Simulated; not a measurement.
# Effective band structure of PrSn3

How much of the parent's band structure survives the superstructure in PrSn3? Spin–orbit coupling is left out of the bands unless a step names it.

Program: an electronic-structure code. Level of theory: DFT, LDA+U, plane-wave PAW, default files, scalar-relativistic. Results are calculated unless marked as measured.

In doubt: a part-filled 4f shell, where there is one, can sit in one of many states, so energies may not be the lowest and differences between runs may mislead; derivatives with an open 4f shell can jump between states, which bears on forces and vibrations.

## Step 1: Starting point

It takes space group Pm-3m (No. 221, cubic). The conventional cell has a = 4.716 Å, b = 4.716 Å, c = 4.716 Å, α = 90.00°, β = 90.00°, γ = 90.00°. Nearest to Pr lie 12 Sn at 3.33 Å. Nearest to Sn lie 8 Sn at 3.33 Å and 4 Pr at 3.33 Å. Farther neighbours are not listed.

## Step 2: Effective bands

The supercell folds the bands of 4 small cells together. Projecting each state on the small cell's wave vectors undoes that and gives the initial-state part of what angle-resolved photoemission maps, without matrix elements.

The input, input.yaml:

```yaml
crystal:
  lattice:
    - [4.716, 0.0, 0.0]
    - [0.0, 4.716, 0.0]
    - [0.0, 0.0, 4.716]
  atoms:
    - { symbol: Pr, position: [0.0, 0.0, 0.0], spin: 2.0 }
    - { symbol: Sn, position: [0.5, 0.5, 0.0] }
    - { symbol: Sn, position: [0.5, 0.0, 0.5] }
    - { symbol: Sn, position: [0.0, 0.5, 0.5] }
magnetization:
  spin_polarized: true
kpoints:
  mp_grid: { grid: [8, 8, 8] }
  band_path:
    path:
      - [[0.0, 0.0, 0.0], [0.0, 0.5, 0.0], [0.5, 0.5, 0.0], [0.0, 0.0, 0.0], [0.5, 0.5, 0.5], [0.0, 0.5, 0.0]]
      - [[0.5, 0.5, 0.5], [0.5, 0.5, 0.0]]
    npoints: 8
scf:
  occupations: { method: fermi_dirac, width: 0.05 }
  n_extra_bands: 10
hamiltonian:
  xc: lda
  pseudopotentials: { kind: paw }
  hubbard: [{ species: Pr, l: f, u_eff: 6 }]
output:
  forces: true
  stress: true
  dos:
    projected: true
    de: 0.05
    e_range: [-30, 12]
    nscf_kmesh: { grid: [10, 10, 10] }
  fatbands: true
  eigenstates:
    kpoints:
      - [0.0, 0.0, 0.0]
      - [0.0, 0.08333333, 0.0]
      - [0.0, 0.16666667, 0.0]
      - [0.0, 0.25, 0.0]
      - [0.0, 0.33333333, 0.0]
      - [0.0, 0.41666667, 0.0]
      # [... 44 more points ...]
      - [0.16666667, 0.0, 0.0]
      - [0.08333333, 0.0, 0.0]
    e_range: [-9.0, 4.0]
    unfold: { supercell_matrix: [[-1, 1, 1], [1, -1, 1], [1, 1, -1]] }
  write_density: true
  write_potential: true
  elf: true
  volumetric_format: npy
```

Run with:

```
$ dft run input.yaml --threads 4 --pin off --max-ram 8192MiB --backend cpu --events-out ev --progress --plain --runs-dir out
```

Numbers of over 12 decimals in the logs are rounded to 6 here.

The log of the run:

```text
Pr: projections on atomic orbitals take those of the free atom [Kr 4d10] 4f3 5s2 5p6 5d0 6s2, of charge +0.00 (hamiltonian.pseudopotentials.projection_atoms); the dataset's partial waves leave at most 1.4e-3 of an orbital's norm unspanned inside its sphere
Sn: projections on atomic orbitals take those of the free atom [Kr] 4d10 5s2 5p2, of charge +0.00 (hamiltonian.pseudopotentials.projection_atoms); the dataset's partial waves leave at most 5.0e-6 of an orbital's norm unspanned inside its sphere
scf.n_extra_bands = 10 over 28 filled bands (N_el = 55.0): the run solves 38 bands
Engine: dft, x86_64-unknown-linux-gnu
Pseudopotentials: kind: paw
Pseudopotential: Pr, paw, valence charge 13, recommended cutoff 420 eV (normal), Pr.paw
Pseudopotential: Sn, paw, valence charge 14, recommended cutoff 420 eV (normal), Sn.paw
Functional definition: SPW92
  exchange = slater_x
  correlation = pw_c
Crystal: 4 atoms, lattice volume = 104.887 Å³
Basis set: ecut = 420 eV, 2103 PW (Γ)
Bands: 42, of which v1, the nominal top of the filled ones, is band 28 counted from 1 (27 counted from 0)
Symmetry: 48 space group operations
Space group: Pm-3m (ITA 221), of the structure as read, at distance tolerance 4.7e-5 Å
Magnetic group: BNS 221.92 (UNI 1594), of the structure as read, at distance tolerance 4.7e-5 Å
k-points: 35 of 512
Non-local potential: Pr, projectors of the file, l = 0: 3, l = 1: 2, l = 2: 2, l = 3: 3
Non-local potential: Sn, projectors of the file, l = 0: 2, l = 1: 2, l = 2: 2, l = 3: 2
PAW form: soft (Blöchl's): semilocal exchange-correlation on the pseudo side does not see the compensation charge
PAW frozen core: Pr, regenerated for the run's functional, and the local potential with it (the file was generated under x = pbe(κ = 0.804, μ = 0.219515), c = pbe(β = 0.066725))
PAW frozen core: Sn, regenerated for the run's functional, and the local potential with it (the file was generated under x = pbe(κ = 0.804, μ = 0.219515), c = pbe(β = 0.066725))
PAW one-centre angular grid: Pr, 590 points (default); XC on 64 Gauss nodes
PAW one-centre angular grid: Sn, 590 points (default); XC on 64 Gauss nodes
Initial density: superposition of atomic densities (chi_scale 0.1, normalization cell, long waves kept (reshape's long-wave potential 0.00 eV rms))
Initial wavefunctions: pseudopotential atomic-orbital guess
Functional: x = slater, c = lda
SCF iter   1: F=—  HF=-24393.621155 eV  |F-HF|=—  |Δ(HF+E_count)|=         —  Δρ=3.10e-2 (↑3.10e-2 ↓3.08e-2)  dr2=8.89e0  dr2_m=3.67e-1  M=2.097 μB ∫|m|=2.164 μB  β_m=0.30  ethr=3.10e-3  ⟨swp⟩=6.3  Hψ=11804  notcnv=0  defer=42
preconditioner: auto → Kerker (q_TF=auto, 2.450 Å⁻¹)  [metal: Δε(μ)=0.033 eV  Ē_g=16.181 eV  σ=0.050 eV  W_gap=0.16  n_scr=26 (ndim 8)  ℏωp=26.4 eV  f_vac=0.000  D(μ)=2.65/eV (n_scr^D=18)]
spin=Collinear: Kerker preconditioning applied to the charge; magnetization (m = ρ↑ − ρ↓) channel mixes plain (no charge-response kernel on spin).
SCF iter   2: F=—  HF=-24392.412313 eV  |F-HF|=—  |Δ(HF+E_count)|=    1.21e0  Δρ=2.07e-2 (↑2.00e-2 ↓2.07e-2)  dr2=3.46e0  dr2_m=1.85e-1  M=2.033 μB ∫|m|=2.109 μB  β_m=0.52  ethr=3.10e-3  ⟨swp⟩=2.4  Hψ=4107  notcnv=0  defer=1
SCF iter   3: F=—  HF=-24391.668601 eV  |F-HF|=—  |Δ(HF+E_count)|=   7.44e-1  Δρ=5.10e-3 (↑5.10e-3 ↓4.88e-3)  dr2=2.82e-1  dr2_m=7.07e-3  M=2.015 μB ∫|m|=2.088 μB  β_m=0.63  ethr=3.10e-3  ⟨swp⟩=3.9  Hψ=5981  notcnv=0  defer=2
SCF iter   4: F=—  HF=-24391.595152 eV  |F-HF|=—  |Δ(HF+E_count)|=   7.34e-2  Δρ=1.36e-3 (↑1.29e-3 ↓1.36e-3)  dr2=1.22e-2  dr2_m=7.54e-4  M=2.026 μB ∫|m|=2.088 μB  β_m=0.72  ethr=5.12e-4  ⟨swp⟩=3.1  Hψ=4635  notcnv=0  defer=1
SCF iter   5: F=—  HF=-24391.603300 eV  |F-HF|=—  |Δ(HF+E_count)|=   8.15e-3  Δρ=5.95e-4 (↑5.95e-4 ↓5.49e-4)  dr2=2.25e-3  dr2_m=1.13e-4  M=2.056 μB ∫|m|=2.102 μB  β_m=0.86  ethr=2.21e-5  ⟨swp⟩=2.1  Hψ=3997  notcnv=0
SCF iter   6: F=—  HF=-24391.604943 eV  |F-HF|=—  |Δ(HF+E_count)|=   1.64e-3  Δρ=2.26e-4 (↑2.26e-4 ↓1.40e-4)  dr2=2.12e-4  dr2_m=6.88e-6  M=2.075 μB ∫|m|=2.112 μB  β_m=0.93  ethr=4.09e-6  ⟨swp⟩=2.0  Hψ=4791  notcnv=0
SCF iter   7: F=—  HF=-24391.605069 eV  |F-HF|=—  |Δ(HF+E_count)|=   1.26e-4  Δρ=4.04e-5 (↑3.62e-5 ↓4.04e-5)  dr2=8.29e-6  dr2_m=3.49e-7  M=2.077 μB ∫|m|=2.113 μB  β_m=0.96  ethr=3.86e-7  ⟨swp⟩=2.0  Hψ=5076  notcnv=0
Bands: 38, of which v1, the nominal top of the filled ones, is band 28 counted from 1 (27 counted from 0)
Symmetry: 16 space group operations
k-points: 75 of 512
Initial density: handed on by an earlier stage of this run
SCF iter   1: F=—  HF=-24391.613948 eV  |F-HF|=—  |Δ(HF+E_count)|=         —  Δρ=1.96e-2 (↑1.96e-2 ↓4.78e-4)  dr2=6.22e-2  dr2_m=9.53e-2  M=2.058 μB ∫|m|=2.110 μB  ethr=1.82e-6  ⟨swp⟩=9.2  Hψ=33488  notcnv=0  defer=88
iteration 1: the SCF starts in the orbital order of the open f shells that the search before it chose, by its bands or by converging an SCF in each of two, with that order's moments; no other order was found more than 0.2 meV higher (one found slightly lower counts as degenerate)
preconditioner: auto → Kerker (q_TF=auto, 2.450 Å⁻¹)  [metal: Δε(μ)=0.027 eV  Ē_g=16.812 eV  σ=0.050 eV  W_gap=0.13  n_scr=26 (ndim 8)  ℏωp=26.4 eV  f_vac=0.000  D(μ)=2.31/eV (n_scr^D=18)]
spin=Collinear: Kerker preconditioning applied to the charge; magnetization (m = ρ↑ − ρ↓) channel mixes plain (no charge-response kernel on spin).
SCF iter   2: F=—  HF=-24391.618487 eV  |F-HF|=—  |Δ(HF+E_count)|=   4.54e-3  Δρ=8.00e-4 (↑4.20e-4 ↓8.00e-4)  dr2=9.17e-4  dr2_m=7.71e-5  M=2.057 μB ∫|m|=2.108 μB  β_m=0.30  ethr=1.82e-6  ⟨swp⟩=4.0  Hψ=19038  notcnv=1
SCF iter   3: F=—  HF=-24391.618373 eV  |F-HF|=—  |Δ(HF+E_count)|=   1.13e-4  Δρ=5.80e-4 (↑2.78e-4 ↓5.80e-4)  dr2=5.07e-4  dr2_m=4.00e-5  M=2.056 μB ∫|m|=2.107 μB  β_m=0.64  ethr=1.67e-6  ⟨swp⟩=1.0  Hψ=5718  notcnv=0
SCF iter   4: F=—  HF=-24391.618252 eV  |F-HF|=—  |Δ(HF+E_count)|=   1.21e-4  Δρ=6.97e-5 (↑6.97e-5 ↓5.27e-5)  dr2=2.40e-5  dr2_m=9.48e-7  M=2.055 μB ∫|m|=2.107 μB  β_m=0.77  ethr=9.22e-7  ⟨swp⟩=2.0  Hψ=8187  notcnv=0
SCF iter   5: F=—  HF=-24391.618253 eV  |F-HF|=—  |Δ(HF+E_count)|=   5.24e-7  Δρ=4.71e-5 (↑4.71e-5 ↓1.94e-5)  dr2=3.12e-6  dr2_m=4.52e-7  M=2.055 μB ∫|m|=2.107 μB  β_m=0.88  ethr=4.37e-8  ⟨swp⟩=2.0  Hψ=6988  notcnv=0
SCF iter   6: F=—  HF=-24391.618257 eV  |F-HF|=—  |Δ(HF+E_count)|=   4.30e-6  Δρ=1.33e-5 (↑1.33e-5 ↓8.40e-6)  dr2=2.48e-7  dr2_m=7.43e-8  M=2.055 μB ∫|m|=2.107 μB  β_m=0.94  ethr=5.67e-9  ⟨swp⟩=2.0  Hψ=9857  notcnv=0
SCF iter   7: F=—  HF=-24391.618258 eV  |F-HF|=—  |Δ(HF+E_count)|=   1.15e-6  Δρ=9.00e-6 (↑9.00e-6 ↓4.15e-6)  dr2=1.02e-7  dr2_m=1.83e-8  M=2.055 μB ∫|m|=2.107 μB  β_m=0.97  ethr=1.82e-10  ⟨swp⟩=10.6  Hψ=39072  notcnv=0
SCF iter   8: F=-24391.618258 eV  HF=-24391.618258 eV  |F-HF|=2.84e-8  |Δ(HF+E_count)|=   2.04e-7  Δρ=3.28e-6 (↑3.28e-6 ↓2.32e-6)  dr2=4.51e-8  dr2_m=1.08e-9  M=2.055 μB ∫|m|=2.107 μB  ethr=1.82e-10  ⟨swp⟩=9.5  Hψ=36524  notcnv=0
SCF 1 converged in 8 iterations: F = -24391.618258 eV  dr2 = 4.51e-8
  greatest PAW one-centre occupation: 0.992 electrons in one spin orbital (limit 2), on the Sn atom at site 3 (counted from 0), in its partial waves of l = 2
Symmetry: 8 space group operations
k-points: 90 of 512
Initial density: read from a saved state, or passed on in memory by an earlier SCF of this step, an earlier step, the calling program or the single point that the run made first
Starting moments: Σ|m| = 2 μB on 1 of 4 sites; this step starts from the density that it was given
Initial wavefunctions: those read from a saved state, or passed on in memory by an earlier step or the calling program
iter 1 solved again at ethr=8.20e-11 eV; its pass at ethr=1.82e-6 eV (dr2=4.51e-8 eV) is discarded
SCF iter   1: F=—  HF=-24391.618258 eV  |F-HF|=—  |Δ(HF+E_count)|=         —  Δρ=3.28e-6 (↑3.28e-6 ↓2.32e-6)  dr2=4.51e-8  dr2_m=1.08e-9  M=2.055 μB ∫|m|=2.107 μB  ethr=8.20e-11  ⟨swp⟩=1.0  Hψ=34324  notcnv=0
preconditioner: auto → Kerker (q_TF=auto, 2.450 Å⁻¹)  [metal: Δε(μ)=0.005 eV  Ē_g=17.551 eV  σ=0.050 eV  W_gap=0.03  n_scr=26 (ndim 8)  ℏωp=26.4 eV  f_vac=0.000  D(μ)=2.40/eV (n_scr^D=18)]
spin=Collinear: Kerker preconditioning applied to the charge; magnetization (m = ρ↑ − ρ↓) channel mixes plain (no charge-response kernel on spin).
SCF iter   2: F=—  HF=-24391.618252 eV  |F-HF|=—  |Δ(HF+E_count)|=   6.57e-6  Δρ=2.39e-5 (↑1.19e-5 ↓2.39e-5)  dr2=3.09e-7  dr2_m=8.44e-8  M=2.055 μB ∫|m|=2.107 μB  ethr=1.82e-6  ⟨swp⟩=1.1  Hψ=22953  notcnv=0
SCF iter   3: F=-24391.618258 eV  HF=-24391.618258 eV  |F-HF|=9.59e-9  |Δ(HF+E_count)|=   6.25e-6  Δρ=1.34e-6 (↑1.34e-6 ↓1.14e-6)  dr2=1.17e-8  dr2_m=2.53e-10  M=2.055 μB ∫|m|=2.107 μB  ethr=1.82e-10  ⟨swp⟩=2.0  Hψ=18809  notcnv=0
an SCF along what the orbitals of the run's state read of its open shells (or to have them read: on a GPU, or by another smearing), with 40 of the crystal's symmetry operations given up (90 k-points in place of 35), reached no lower state that the run goes on to. This is no proof of a minimum
NSCF: frozen V_eff on 50 k-points
NSCF: frozen V_eff on 126 k-points
[...]
SCF converged after 15 iterations (7 of them in the search for the orbital order of the open f shells)
Magnetization: 2.0551 μB (28.5275 up, 26.4725 down)
Absolute magnetization: 2.1029 μB (∫|ρ↑−ρ↓|, with the PAW one-centre terms)
Spin contamination: 0.0488 ħ² per cell (⟨S²⟩ above its minimum at these occupations)
Per-site moments (μB) at R_I (Å): [(2.018074, 1.375570), (-0.000882105, 1.375570), (-0.000882105, 1.375570), (-0.00804346, 1.375570)]
Free energy (F): -24391.618258 eV
Harris-Foulkes:  -24391.618258 eV  (|F-HF|=2.84e-8)
Internal energy: -24391.598674 eV  (E = F + TS)
E sigma→0 (E₀):  -24391.608466 eV
Entropy (-TS):   -0.019584 eV (-4.896 meV/atom)
Fermi energy:    12.610062 eV
--- Per-component energies (eV) ---
  E_band       = -207.837390
  E_kinetic    = 913.615854
  E_local      = -2881.208233  (includes V_loc(G=0)·N_el)
  E_nonlocal   = -24.603064
  E_hartree    = 1700.582723
  E_xc         = -1363.443860
  E_vxc        = -546.470027  (∫ρ·V_xc dr)
  E_hubbard    = 0.382506  (on-site DFT+U / exact-exchange correction)
  E_vhub       = -5.520859  (the Hubbard potential's part of the band-sum identity)
  E_paw        = -17442.727618  (= ΣΔE_a)
  E_vpaw       = -1064.816541  (= ΣTr[D̂ρ^β])
  E_aug_tail   = -0.000002  (compensation charges beyond the density's cutoff)
  E_ewald      = -5296.042169
  E_core_change = 1.845187  (= ΣΔE_core)
  E_smearing   = -0.019584  (= −TS)
  E_closure    = -0.000000  (closes the sum)
  Σ components = -24391.618258   (vs F -24391.618258, Δ=0.00e0)
--- Forces (eV/Å), atoms counted from 1 ---
  atom   1  Pr     0.00000000    -0.00000000     0.00000000
  atom   2  Sn     0.00000000     0.00000000     0.00000000
  atom   3  Sn     0.00000000     0.00000000     0.00000000
  atom   4  Sn    -0.00000000     0.00000000     0.00000000
  max |Σ_I F_I| component: 5.52e-30 eV/Å
--- Stress (GPa, compression-positive) ---
       -1.888672      -0.000000       0.000000
       -0.000000      -2.032328       0.000000
        0.000000       0.000000      -2.032328
  P = ⅓ Tr σ = -1.9844 GPa (-19.844 kbar)
--- Band table (eV; the first three rows and the last of 150) ---
  k-point 0 ↑: bands = [... 24 lower, 9.8079, 9.8079, 9.8082, 13.3169, 13.6996, 13.7077, 13.7077, 14.0158, ... 6 higher]
  k-point 1 ↑: bands = [... 24 lower, 9.8029, 9.8036, 10.1472, 12.9222, 12.9857, 13.1934, 13.7284, 13.7882, ... 6 higher]
  k-point 2 ↑: bands = [... 24 lower, 9.7705, 9.7711, 10.8953, 11.7289, 12.5405, 12.7523, 13.7801, 13.8183, ... 6 higher]
  k-point 74 ↓: bands = [... 24 lower, 9.5534, 9.5725, 14.5838, 14.8089, 14.9790, 14.9790, 15.1623, 15.2076, ... 6 higher]
Occupation matrices written to <dir>
```

It took 36 s on 4 threads of Intel Xeon 6975P-C (Granite Rapids), shared host; peak memory 1.9 GiB; 2.3 min of CPU time.

In the SCF lines HF is the Harris–Foulkes energy and dr2 the Hartree energy of the density residual, in eV; the loop may stop once dr2 is under the threshold and the program's other checks hold. Hψ counts applications of the Hamiltonian.

Numbers from this step:

* free energy: -24391.6183 eV
* energy at zero smearing: -24391.6085 eV
* smearing term TS: 0.01958 eV
* Fermi energy: 12.61 eV
* magnetization: 2.055 μB
* absolute magnetization: 2.103 μB
* site moments: 2.018, -8.82e-4, -8.82e-4, -0.008043 μB
* symmetry operations: 16
* pressure: -1.984 GPa
* zero of energy: Fermi level
* share of occupied states in no projected shell: 0.0017 of the occupied states in the window
* DOS at the Fermi level: 2.579 states/eV/cell

A(k,E), total, spin up over k along the path and E. Zero: Fermi level.

Ten even steps from '0' (0.00 eV⁻¹) to '9' (2.11 eV⁻¹), each cell a mean:
```
667778898767778777866556766668
433445643333353243333333444336
110112332222341111110000232133
011333011111310000010000114321
000221010001100000010000111120
000010000012100000010000010110
000010001021000000000000010110
000001001233100000001000021210
000002114641000000001000133211
000001455510000000002222335555
000000111110000000001332322111
000000000010000000000002100000
001011001112100000011112111100
221112332223322222222343235433
000000110000000000000010012232
000001330000000000000000010013
000002112100000000000000100000
000001001210000000000000100000
000011000021000000000012000000
000020000012100000000232000000
000110000000000000001200000000
000100000000200000002000000000
```
Columns: k along the path (Å⁻¹) from 0 to 5.98 (not evenly spaced); rows upwards: E (eV) from -8.71 to 1.64.

A(k,E), total, spin dn over k along the path and E. Zero: Fermi level.

Ten even steps from '_' (0.00 eV⁻¹) to '@' (1.73 eV⁻¹), each cell a mean:
```
--::--====++@@++::........--::::------........::--........%%
..__......::++--..........--..__........________::::::__..++
______....--::--::::::--====________....________::--::..----
____..--==--__..........--..__________..__________..====--__
______::::____::______....____________::________....::::::__
________::____....__..::..____________..__________........__
________....____::__--::..________________________::__::..__
__________::____..::====..____________....________::..::..__
__________::::::++%%==..________________::______..====::::::
__________..++****++..__________________--------====********
____________..........__________________..==----==::::......
____________________..________________________::..__________
____________________......____________________..____________
______________________..__________________....______::::____
____________....__________________________________....::::::
__________..====..________________________________::____..--
__________::....::..____________________________....________
__________::____..::..________________________..::__________
________....________--::..__________________::--____________
________::____________::..________________--==::..__________
______....______________..______________..::________________
______..______________..--______________--__________________
```
Columns: k along the path (Å⁻¹) from 0 to 5.98 (not evenly spaced); rows upwards: E (eV) from -8.71 to 1.64.

The electronic bands at the labelled points (eV, zero at the Fermi level; # counts the bands kept):

```tsv
point	up #9	up #10	up #11	up #12	down #7	down #8	down #9	down #10
Γ	0.69	1.07	1.08	1.08	1.25	1.32	1.32	1.40
halfway	-0.90	-0.08	0.13	1.16	-0.96	0.06	0.09	1.40
X	-0.18	0.01	0.11	0.74	-0.08	-0.07	0.20	0.78
halfway	-1.23	-0.69	0.58	1.07	-1.17	-0.58	0.63	1.21
M	-0.91	-0.16	0.43	0.75	-0.90	-0.14	0.63	0.65
halfway	-0.94	-0.13	0.40	1.25	-0.89	-0.04	0.45	1.45
Γ	0.69	1.07	1.08	1.08	1.25	1.32	1.32	1.40
halfway	-0.65	0.14	0.22	1.10	-0.61	0.20	0.23	2.05
R	-3.12	1.06	1.32	1.32	-3.05	1.96	2.18	2.35
halfway	-1.49	0.59	0.98	1.29	-1.42	0.55	1.40	1.66
X	-0.18	0.01	0.11	0.74	-0.08	-0.07	0.20	0.78
jump to R	-3.12	1.06	1.32	1.32	-3.05	1.96	2.18	2.35
halfway	-2.63	0.98	1.30	1.34	-2.56	1.84	2.05	2.12
M	-0.91	-0.16	0.43	0.75	-0.90	-0.14	0.63	0.65
```

Of the projections kept (Pr s, Pr d, Pr f, Sn s, Sn p, not projected), the largest for each band there; the rest of the weight can lie on other orbitals:

```tsv
point	up #9	up #10	up #11	up #12	down #7	down #8	down #9	down #10
Γ	Pr f 0.78	Pr d 0.97	Pr d 0.97	Pr d 0.97	Sn p 0.58	Pr d 0.96	Pr d 0.96	Pr d 0.96
X	Sn p 0.83	Sn p 0.91	Sn p 0.45	Sn p 0.49	Sn p 0.89	Sn p 0.90	Sn p 0.45	Sn p 0.55
M	Sn p 0.71	Sn p 0.91	Sn p 0.50	Sn p 0.63	Sn p 0.70	Sn p 0.93	Sn p 0.66	Sn p 0.69
Γ	Pr f 0.78	Pr d 0.97	Pr d 0.97	Pr d 0.97	Sn p 0.58	Pr d 0.96	Pr d 0.96	Pr d 0.96
R	Sn p 0.94	Pr f 0.99	Pr f 0.99	Pr f 0.99	Sn p 0.94	Pr s 0.98	Pr f 0.98	Pr f 0.99
X	Sn p 0.83	Sn p 0.91	Sn p 0.45	Sn p 0.49	Sn p 0.89	Sn p 0.90	Sn p 0.45	Sn p 0.55
```

Peaks of A(k,E) at the labelled points: for each region the eleven nearest the zero at most, each over 6 % of that point's highest, and the highest may be left out; weight and spread sum the levels within three half widths or 0.3 eV, so near peaks share levels. Peaks of the spectral function:

```tsv
point	weight on	E (eV)	A (1/eV)	weight near the peak	rms spread of levels (eV)
Γ	total	-4.75	0.737	0.455	0
Γ	total	-2.79	0.385	0.231	0.014
Γ	total	1.39	2.568	2.601	0.238
X	total	-5.55	2.169	1.322	0.011
X	total	-4.75	0.977	0.51	0
X	total	-2.79	3.081	1.922	0.014
X	total	1.37	4.547	4.752	0.25
U	total	-6.41	1.477	0.99	0.102
U	total	-4.67	0.85	0.492	0.018
U	total	-2.57	4.135	3.393	0.14
U	total	-0.91	0.283	0.081	0.027
U	total	0.43	1.177	0.726	0.181
U	total	1.43	2.192	2.05	0.249
K	total	-6.41	1.477	0.99	0.102
K	total	-4.67	0.85	0.492	0.018
K	total	-2.57	4.135	3.393	0.14
K	total	-0.91	0.283	0.081	0.027
K	total	0.43	1.177	0.726	0.181
K	total	1.43	2.192	2.05	0.249
L	total	-7.45	2.394	1.5	0.009
L	total	-3.09	2.367	1.5	0.032
L	total	1.65	1.677	2	0.347
W	total	-8.49	0.452	0.275	0.012
W	total	-4.75	2.385	1.508	0.035
W	total	-2.91	3.141	2.349	0.225
W	total	-2.33	1.791	1.874	0.286
W	total	-0.03	2.407	1.622	0.094
W	total	0.79	1.56	1.211	0.297
W	total	1.49	1.823	1.416	0.17
```

(Part 1 of 2 ends here.)

[Logs are printed without paths, hosts, clocks, repeated set-up lines and the standing remarks that a program may print on its own settings, such as how far it seeks lower states.]

[Hosts, paths, dates, database ids (printed as entryN), source tags and the programs' standing remarks are cut or masked in the printed files.]

[Maps of the electrostatic potential energy from the program leave out the sawtooth potential of an applied field or a dipole correction, so their vacuum need not be flat; work functions include it.]
